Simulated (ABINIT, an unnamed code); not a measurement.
# Quasiparticle gap of LaAlH6 (R-3m) in ABINIT, part 2 of 2

How does a plane-wave GW calculation on LaAlH6 (R-3m) run from the first input to the gap?

ABINIT 10.8.3.22 (patched build); PBEsol and many-body steps on it, plane waves. Known limits of the many-body steps: not at the basis limit; no spin-orbit coupling; coarse k mesh.

So far. Step 2 (Ground state): The gap is indirect, with the least direct gap 0.61 eV higher. Step 3 (Empty states on the mesh, 2×2×2 mesh, 147 bands): On this mesh the gap is 2.302 eV.

## 4. Screening, 2×2×2 mesh, 135 bands, screening to 176.9 eV

The RPA dielectric matrix is built and inverted for each q.

This step: RPA screening on PBEsol, plane waves, norm-conserving pseudopotentials.

Contents of run.abi:

```
acell 3*1.0 Angstrom
rprim 
  3.258000458606 1.881007441796 2.097130288200
  -3.258000458606 1.881007441796 2.097130288200
  -0.000000000000 -3.762014883593 2.097130288200
ntypat 3
znucl 57 13 1
natom 8
typat 1 2 3 3 3 3 3 3
xred 
  0.500000000000 0.500000000000 0.500000000000
  0.000000000000 0.000000000000 0.000000000000
  0.939950120000 0.291822870000 0.291822870000
  0.291822870000 0.939950120000 0.291822870000
  0.291822870000 0.291822870000 0.939950120000
  0.060049880000 0.708177130000 0.708177130000
  0.708177130000 0.060049880000 0.708177130000
  0.708177130000 0.708177130000 0.060049880000
pp_dirpath "pseudos"
pseudos "La.upf, Al.upf, H.upf"
ecut 50
ngkpt 2 2 2
nshiftk 1
shiftk 0 0 0
kptopt 1
chksymbreak 0
istwfk *1
occopt 1
irdwfk 1
optdriver 3
nband 135
ecuteps 6.5
inclvkb 2
awtr 1
symchi 1
indata_prefix "in"
outdata_prefix "out"
tmpdata_prefix "tmp"
```

On the command line:

```bash
$ abinit run.abi > log
```

Numbers of over 12 decimals in the logs are rounded to 6 here.

What it wrote:

```text
.Version 10.8.3.22 of ABINIT. v10.8.2 released Aug 2026.

 Symmetries : space group R-3 m (#166); Bravais hR (rhombohedral)
[... echo of the input left out ...]
== DATASET  1 ==================================================================
-   mpi_nproc: 1, omp_nthreads: -1 (-1 if OMP is not activated)

--- !DatasetInfo
iteration_state: {dtset: 1, }
dimensions: {natom: 8, nkpt: 4, mband: 135, nsppol: 1, nspinor: 1, nspden: 1, mpw: 8790, }
cutoff_energies: {ecut:  50.0, pawecutdg:  -1.0, }
electrons: {nelect:   2.00000000E+01, charge:   0.00000000E+00, occopt:   1.00000000E+00, tsmear:   1.00000000E-02, }

 SCREENING: Calculation of the susceptibility and dielectric matrices

 Based on a program developped by R.W. Godby, V. Olevano, G. Onida, and L. Reining.
 Incorporated in ABINIT by V. Olevano, G.-M. Rignanese, and M. Torrent.
.Using double precision arithmetic ; gwpc =  8

[... cell and pseudopotentials left out ...]
--------------------------------------------------------------------------------

 ==== K-mesh for the wavefunctions ====
 Number of points in the irreducible wedge :     4
[... list of points left out ...]
 Together with 12 symmetry operations and time-reversal symmetry
 yields     8 points in the full Brillouin Zone.

 ==== Q-mesh for the screening function ====
 Number of points in the irreducible wedge :     4
[... list of points left out ...]
 Together with 12 symmetry operations and time-reversal symmetry
 yields     8 points in the full Brillouin Zone.

 setmesh: FFT mesh size selected  =    36x   36x   36
          total number of points  =        46656

 vcoul_init : cutoff-mode = AUXILIARY_FUNCTION
 q-points for optical limit:   1
     1)      0.000010    0.000020    0.000030

- screening: taking advantage of time-reversal symmetry
- Maximum band index for partially occupied states nbvw = 10
- Remaining bands to be divided among processors   nbcw = 125
- Number of bands treated by each node ~125

 Number of electrons calculated from density =   20.0000; Expected =   20.0000
 average of density, n =  0.038434
 r_s =    1.8382
 omega_plasma =   18.9109 [eV]

 calculating chi0 at frequencies [eV] :
  1    0.000000E+00    0.000000E+00
  2    0.000000E+00    1.891094E+01

--------------------------------------------------------------------------------
  q-point number  1        q = ( 0.000000, 0.000000, 0.000000) [r.l.u.]
--------------------------------------------------------------------------------
[... chi0 elements left out ...]
 For q-point:  0.000010 0.000020 0.000030
  dielectric constant =   8.1269
  dielectric constant without local fields =   8.9974

  Average fulfillment of the sum rule on Im[epsilon] for q-point    1 :     87.03  [%]
[... wings left out ...]
  q-point number  2        q = ( 0.500000, 0.000000, 0.000000) [r.l.u.]
--------------------------------------------------------------------------------
[... chi0 elements left out ...]
  Average fulfillment of the sum rule on Im[epsilon] for q-point    2 :     92.33  [%]

 [... 2 further q-points ...]
```

This step gave:

```yaml
eps_infinity_with_local_fields_on_this_mesh_along_the_program_s_q_direction: 8.127
the_same_without_local_fields: 8.997
plasma_frequency: 18.91 eV
plane_waves_in_the_screening_matrix: 395
```

Local fields lower ε∞ by 10 %. On a Γ-centred mesh this coarse the value itself is usually too large, while a short band sum pulls it down.

## 5. Self-energy, 2×2×2 mesh, 135 bands, screening to 176.9 eV

The self-energy is evaluated for the states that the input lists, and the levels follow from it, in one-shot runs by the linearised quasiparticle equation.

This step: G0W0 on PBEsol, plane waves, norm-conserving pseudopotentials.

Edit run.abi of step 4 so:

```diff
@@ -29,8 +29,19 @@
 irdwfk 1
-optdriver 3
+optdriver 4
 nband 135
+gwcalctyp 0
+ecutsigx 50
+symsigma 1
+nkptgw 3
+kptgw 
+  0.5000000000 0.0000000000 0.0000000000
+  0.0000000000 0.0000000000 0.0000000000
+  0.5000000000 0.5000000000 0.0000000000
+bdgw 
+  9 12
+  8 12
+  9 12
 ecuteps 6.5
-inclvkb 2
-awtr 1
-symchi 1
+irdscr 1
+ppmodel 1
 indata_prefix "in"
```

On the command line:

```bash
$ abinit run.abi > log
```

What it wrote:

```text
.Version 10.8.3.22 of ABINIT. v10.8.2 released Aug 2026.

 Symmetries : space group R-3 m (#166); Bravais hR (rhombohedral)
[... echo of the input left out ...]
== DATASET  1 ==================================================================
-   mpi_nproc: 1, omp_nthreads: -1 (-1 if OMP is not activated)

--- !DatasetInfo
iteration_state: {dtset: 1, }
dimensions: {natom: 8, nkpt: 4, mband: 135, nsppol: 1, nspinor: 1, nspden: 1, mpw: 8790, }
cutoff_energies: {ecut:  50.0, pawecutdg:  -1.0, }
electrons: {nelect:   2.00000000E+01, charge:   0.00000000E+00, occopt:   1.00000000E+00, tsmear:   1.00000000E-02, }

 SIGMA: Calculation of the GW corrections

 Based on a program developped by R.W. Godby, V. Olevano, G. Onida, and L. Reining.
 Incorporated in ABINIT by V. Olevano, G.-M. Rignanese, and M. Torrent.
.Using double precision arithmetic ; gwpc =  8

[... cell and pseudopotentials left out ...]
--------------------------------------------------------------------------------

 ==== K-mesh for the wavefunctions ====
 Number of points in the irreducible wedge :     4
[... list of points left out ...]
 Together with 12 symmetry operations and time-reversal symmetry
 yields     8 points in the full Brillouin Zone.

 ==== Q-mesh for screening function ====
 Number of points in the irreducible wedge :     4
[... list of points left out ...]
 Together with 12 symmetry operations and time-reversal symmetry
 yields     8 points in the full Brillouin Zone.

 vcoul_init : cutoff-mode = AUXILIARY_FUNCTION
 q-points for optical limit:   1
     1)      0.000010    0.000020    0.000030
 setmesh: FFT mesh size selected  =    54x   54x   54
          total number of points  =       157464

 Number of electrons calculated from density =   20.0000; Expected =   20.0000
 average of density, n =  0.038434
 r_s =    1.8382
 omega_plasma =   18.9109 [eV]

 === KS Band Gaps ===
  >>>> For spin  1
   Minimum direct gap =   3.0388 [eV], located at k-point      :   0.5000  0.5000  0.0000
   Fundamental gap    =   2.3022 [eV], Top of valence bands at :   0.5000  0.0000  0.0000
                                       Bottom of conduction at :   0.0000  0.0000  0.0000
 SIGMA fundamental parameters:
 PLASMON POLE MODEL  1
 number of plane-waves for SigmaX                 8773
 number of plane-waves for SigmaC and W            395
 number of plane-waves for wavefunctions          8773
 number of bands                                   135
 number of independent spin polarizations            1
 number of spinorial components                      1
 number of k-points in IBZ                           4
 number of q-points in IBZ                           4
 number of symmetry operations                      12
 number of k-points in BZ                            8
 number of q-points in BZ                            8
 number of frequencies for dSigma/dE                 9
 frequency step for dSigma/dE [eV]                0.25
 number of omega for Sigma on real axis              0
 max omega for Sigma on real axis  [eV]           0.00
 zcut for avoiding poles [eV]                     0.10

 EPSILON^-1 parameters (SCR file):
 dimension of the eps^-1 matrix on file            395
 dimension of the eps^-1 matrix used               395
 number of plane-waves for wavefunctions          8773
 number of bands                                   135
 number of q-points in IBZ                           4
 number of frequencies                               2
 number of real frequencies                          1
 number of imag frequencies                          1

 matrix elements of self-energy operator (all in [eV])

 Perturbative Calculation

--- !SelfEnergy_ee
iteration_state: {dtset: 1, }
kpoint     : [   0.500,    0.000,    0.000, ]
spin       : 1
KS_gap     :    3.078
QP_gap     :    4.025
Delta_QP_KS:    0.947
data: !SigmaeeData |
     Band     E0 <VxcDFT>   SigX SigC(E0)      Z dSigC/dE  Sig(E)    E-E0       E
        9   3.401 -12.049 -14.573   1.910   0.775  -0.290 -12.525  -0.476   2.925
       10   3.747 -12.221 -14.608   1.810   0.777  -0.288 -12.669  -0.448   3.299
       11   6.825 -10.138  -5.192  -4.321   0.798  -0.253  -9.639   0.499   7.324
       12   6.965 -14.189  -3.458  -7.178   0.735  -0.360 -11.577   2.612   9.576

--- !SelfEnergy_ee
iteration_state: {dtset: 1, }
kpoint     : [   0.000,    0.000,    0.000, ]
spin       : 1
KS_gap     :    3.975
QP_gap     :    5.321
Delta_QP_KS:    1.346
data: !SigmaeeData |
     Band     E0 <VxcDFT>   SigX SigC(E0)      Z dSigC/dE  Sig(E)    E-E0       E
        8   1.966 -11.363 -14.785   2.469   0.768  -0.302 -12.095  -0.732   1.234
        9   1.966 -11.363 -14.785   2.469   0.768  -0.302 -12.095  -0.732   1.234
       10   2.074 -12.030 -15.545   2.554   0.770  -0.298 -12.771  -0.741   1.333
       11   6.049 -10.548  -5.698  -4.094   0.800  -0.249  -9.943   0.605   6.654
       12   7.217 -15.496  -3.346  -7.949   0.717  -0.395 -12.485   3.011  10.228

--- !SelfEnergy_ee
iteration_state: {dtset: 1, }
kpoint     : [   0.500,    0.500,    0.000, ]
spin       : 1
KS_gap     :    3.039
QP_gap     :    4.216
Delta_QP_KS:    1.177
data: !SigmaeeData |
     Band     E0 <VxcDFT>   SigX SigC(E0)      Z dSigC/dE  Sig(E)    E-E0       E
        9   2.420 -11.608 -14.779   2.298   0.770  -0.298 -12.281  -0.673   1.747
       10   3.090 -11.471 -14.221   1.915   0.778  -0.285 -12.122  -0.650   2.439
       11   6.128 -10.055  -5.191  -4.207   0.802  -0.247  -9.528   0.527   6.655
       12   7.011 -14.961  -3.604  -7.466   0.727  -0.375 -12.132   2.828   9.839

== END DATASET(S) ==============================================================
================================================================================

 -outvars: echo values of variables after computation  --------
           etotal      0.0000000000E+00
            nband         135
             nkpt           4
          spgroup         166
 [... the other variables as echoed above ...]

 Calculation completed.
```

Numbers from this step:

- G0W0 gap on the points computed: 3.355 eV
- starting gap on the mesh: 2.302 eV
- k of the valence top: 0.5, 0, 0
- k of the conduction bottom: 0, 0, 0
- Z at the valence top: 0.777
- Z at the conduction bottom: 0.8
- least direct G0W0 gap on the computed points: 4.025 eV

The gap on the mesh goes from 2.30 eV to 3.35 eV, a correction of +1.05 eV.

Limits: finite bands, cutoff and mesh; no spin-orbit coupling; coarse k mesh. v1 is the top filled band, c1 the lowest empty one. The levels before and after the correction (eV, zero at the valence-band top of each column):

|  | conduction bottom | valence top |
| --- | --- | --- |
| Kohn-Sham | 2.30 | 0.00 |
| G0W0 | 3.35 | 0.00 |

|  | level | energy (eV) |
| --- | --- | --- |
| Kohn-Sham | (0.5 0 0) v2 | -0.346 |
| Kohn-Sham | (0.5 0 0) v1 | 0.000 |
| Kohn-Sham | (0.5 0 0) c1 | 3.078 |
| Kohn-Sham | (0.5 0 0) c2 | 3.218 |
| Kohn-Sham | Γ v3-v2 | -1.781 |
| Kohn-Sham | Γ v1 | -1.672 |
| Kohn-Sham | Γ c1 | 2.302 |
| Kohn-Sham | Γ c2 | 3.470 |
| G0W0 | (0.5 0 0) v2 | -0.374 |
| G0W0 | (0.5 0 0) v1 | 0.000 |
| G0W0 | (0.5 0 0) c1 | 4.025 |
| G0W0 | (0.5 0 0) c2 | 6.277 |
| G0W0 | Γ v3-v2 | -2.065 |
| G0W0 | Γ v1 | -1.966 |
| G0W0 | Γ c1 | 3.355 |
| G0W0 | Γ c2 | 6.929 |

## 7. What came out

- PBEsol gap: 2.30 eV, indirect
- G0W0 gap on the mesh: 3.35 eV
- GW settings: 2×2×2 mesh, 135 bands, screening to 176.9 eV, Godby-Needs plasmon pole
- known limits: not at the basis limit; no spin-orbit coupling; coarse k mesh

**Reading.** G0W0 moves the gap on the mesh from 2.30 eV to 3.35 eV (+1.05 eV), with Z of 0.78 and 0.80 at the edges. Local fields lower the RPA ε∞ on this mesh from 9.00 to 8.13; a Γ-centred mesh this coarse tends to raise both, most where the direct gap is narrow, while a short band sum lowers them. Only 3 of the mesh's irreducible points were corrected, so a valley elsewhere could overtake. The dearest step here is «ground state». Bands and cutoff are finite, so the gap is not at the basis limit. The miss can reach some tenths of an eV and take either sign; the mesh is an error of its own. In the G0W0 run levels were corrected at 3 k points alone, so a gap called «on the mesh» is the least over those, and an edge elsewhere would be missed. The 2×2×2 mesh is coarse for this cell, which bears on the long-range parts of exchange and screening. The many-body steps are scalar-relativistic: spin-orbit coupling is not in them.

[Paths, hosts, dates, memory and timing lines, banners, echoed tables and standing remarks are left out of the program output.]

[Logs are printed without paths, hosts, clocks, repeated set-up lines and the standing remarks that a program may print on its own settings, such as how far it seeks lower states.]

[Runs of the session that timed out or met a known fault of the program may be left out.]

[Hosts, paths, dates, database ids (printed as entryN), source tags and the programs' standing remarks are cut or masked in the printed files.]

[G0W0 gaps are taken among the corrected bands and points alone; a level outside them can change the order at an edge.]

[Where the unnamed code stands beside ABINIT at settings called matched, ABINIT's density can come from a denser mesh and the files from another edition; pairs whose starting gaps differed by over 0.03 eV were left out, so agreement reads better than it is.]
